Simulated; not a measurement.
# Diamond under uniform compression: the electronic dielectric constant at fixed polarisability

Diamond serves as an optical window and as an anvil in high-pressure cells, where its refractive index enters every optical path length. An old family of rules gives the change of index from the change of density alone, by taking each atom's polarisability as fixed. The exercise applies these rules to a uniform compression of diamond and asks what change of polarisability a full calculation implies.

The dielectric constants below are computed with density-functional theory (PBE), from independent electronic transitions without local fields. Starting structures of one or more of the runs came from the Crystallography Open Database.

| quantity | symbol | value | unit | origin |
| --- | --- | --- | --- | --- |
| volume per formula unit, reference cell | V_1 | 5.672 | Å³ | from the cell |
| electronic dielectric constant there, mean of the principal values (independent particles, no local fields) | ε_1 | 5.958 | – | computed [1] |
| volume per formula unit, scaled cell | V_2 | 5.332 | Å³ | from the cell |
| computed constant at the second volume, used only to infer the change of polarisability | ε_2 | 5.866 | – | computed [1] |
| least direct gap at the first volume | E(g,1) | 5.59 | eV | computed [1] |
| least direct gap at the second volume | E(g,2) | 5.77 | eV | computed [1] |

[1] Computed: unnamed code, DFT, PBE, plane-wave PAW, default files, scalar-relativistic, independent-particle optical response without local fields.

## A student's solution (contains a mistake)

*By Lorentz-Lorenz, x = (ε − 1)/(ε + 2) scales with the density. At the first volume*

x₁ = (5.958 − 1)/(5.958 + 2) = 0.6230

*The ratio of densities is ρ₂/ρ₁ = 5.672/5.332 = 1.064, so*

x₂ = 0.6230/1.064 = 0.5855

ε_LL = (1 + 2 × 0.5855)/(1 − 0.5855) = 5.238

*The dielectric constant falls on compression. The full calculation also gives a fall, to 5.866, so the rule has the right sign.*

## Tutor's comments: more dipoles per volume

The first line is right and the third contradicts it. If x scales with the density, it must be multiplied by 1.064. The solution divides, and so makes the denser crystal less polarisable although every atom has kept its polarisability and there are more atoms in each unit of volume.

That check needs no reference value. The agreement in sign with the full calculation hid the error: the fall in the solution comes from an inverted ratio and has no physics in it.

## From the atomic dipole to the three rules

In Gaussian units, an atom of polarisability α in a volume V gives the polarisation

P = (α/V)(E + bP)

The term bP is the field of the other dipoles. For point dipoles on sites of cubic or tetrahedral symmetry the near neighbours cancel, and the surface of the Lorentz cavity leaves b = 4π/3. With ε = 1 + 4πP/E this gives

(ε − 1)/(ε + 2) = 4πα/(3V)  (Lorentz-Lorenz)

Without a local field, b = 0 and

ε − 1 = 4πα/V  (Drude form)

The Gladstone-Dale rule, V(n − 1) constant with n = √ε, is empirical. For small ε − 1 all three make ε − 1 proportional to the density. In diamond ε − 1 is about 5, so they must part.

## The compressed crystal at fixed polarisability

Lorentz-Lorenz, with the factor the right way up:

x₂ = 0.6230 × 1.064 = 0.6629

ε_LL = (1 + 2 × 0.6629)/(1 − 0.6629) = 6.899

Drude form:

ε_D = 1 + (5.958 − 1) × 1.064 = 6.275

Gladstone-Dale:

ε_GD = (1 + (√5.958 − 1) × 1.064)² = 6.417

All three rules predict a rise. Differentiating them with respect to ln ρ gives slopes of (ε − 1)(ε + 2)/3 for Lorentz-Lorenz and ε − 1 for the Drude form, roughly 13 and 5 here. The local field thus multiplies the effect of density by (ε + 2)/3.

## The polarisability implied by the full calculation

The Lorentz-Lorenz relation can be read backwards at each volume:

α₁ = 3 × 5.672 Å³ × 0.6230/(4π) = 0.8436 Å³

α₂ = [3 × 5.332 Å³/(4π)] × (5.866 − 1)/(5.866 + 2) = 0.7874 Å³

If α varies as V^Λ, then

Λ = ln(α₂/α₁)/ln(V₂/V₁) = ln(0.7874/0.8436)/ln(5.332/5.672) = (−0.06894)/(−0.06182) = 1.1

Λ = 0 is the fixed dipole. Λ = 1 keeps α/V, and with it ε, unchanged.

| step | symbol | value | unit |
| --- | --- | --- | --- |
| ratio of densities | ρ_2/ρ_1 | 1.064 | – |
| Clausius-Mossotti factor at the first volume | x_1 | 0.6230 | – |
| scaled factor | x_2 | 0.6629 | – |
| Lorentz-Lorenz prediction | ε_LL | 6.899 | – |
| Drude-form prediction | ε_D | 6.275 | – |
| Gladstone-Dale prediction | ε_GD | 6.417 | – |
| polarisability at the first volume | α_1 | 0.8436 | Å³ |
| polarisability implied at the second volume | α_2 | 0.7874 | Å³ |
| exponent of the polarisability | Λ | 1.1 | – |

| quantity | model | reference value | unit | model less reference |
| --- | --- | --- | --- | --- |
| Lorentz-Lorenz, against the calculation at the second volume | 6.899 | 5.866 (a) | – | +1.03 (+17.6 %) |
| Drude form, against the calculation at the second volume | 6.275 | 5.866 (a) | – | +0.41 (+7.0 %) |
| Gladstone-Dale, against the calculation at the second volume | 6.417 | 5.866 (a) | – | +0.55 (+9.4 %) |

(a) Full calculation, as in [1].

## Why the fixed dipole fails in diamond

The percentages understate the failure, because most of ε was put in at the start. The quantity under test is the change: the full calculation gives a fall of 0.092, and every rule gives a rise. The Drude form comes closest only because it predicts the smallest rise. Assuming no change at all would have done better.

An error in ε₁ cannot repair this. Lowering it by 0.3 would reduce the Lorentz-Lorenz rise by only about 0.1.

The cause is the fixed α. An electron bound with an energy E_P has a polarisability proportional to 1/E_P², and the Drude form then becomes Penn's relation

ε − 1 ∝ 1/(V E_P²)

The computed least direct gap widens from 5.59 to 5.77 eV, roughly 3 %. Its square grows by roughly 6 %, about as much as the density, so the two effects nearly cancel. The small computed fall requires the average gap E_P to widen by roughly 4 %. This is an argument, not a proof, since the least direct gap is one edge of the spectrum and E_P an average over it. Diamond's lowest gap is indirect and is the wrong one to use here, because the electronic response comes from direct transitions.

The value of Λ depends on the assumed local field. The reference contains none, so α from Lorentz-Lorenz is an effective quantity. With b = 0, α varies as V(ε − 1); ε − 1 falls by roughly 2 % while V falls by 6 %, which gives Λ near 1.3. That Λ exceeds 1 does not depend on this choice: for either b, it follows from the fall of ε.

The sign of that fall is better founded than the size of ε. A semilocal functional makes the gap too small and the response too large, but it does so at both volumes, and much of the error should cancel in the difference. Measurements also find that diamond's index decreases under hydrostatic pressure. Holding the fractional positions fixed costs nothing, since symmetry fixes them in this structure.

The answer to the exercise is therefore that fixed polarisability makes ε rise on compression, whereas the full calculation implies a polarisability that shrinks by roughly 7 % for a 6 % loss of volume.

## The next calculation

The next step is the static response with local fields included, at both volumes. It should lower both dielectric constants, and with them both inferred polarisabilities. The change on compression should stay negative and Λ above 1; whether Λ moves up or down cannot be settled by the argument given here.

Measured cost of this study's runs, whether or not they are used above (SCF and optical response, PBE, C, 2 atoms, k-mesh 11×11×11, cutoff 420 eV, dense mesh 12×12×12): 2 runs, 1.4 to 1.5 s each, on 4 threads of Intel Xeon Platinum 8488C (Sapphire Rapids), shared host.
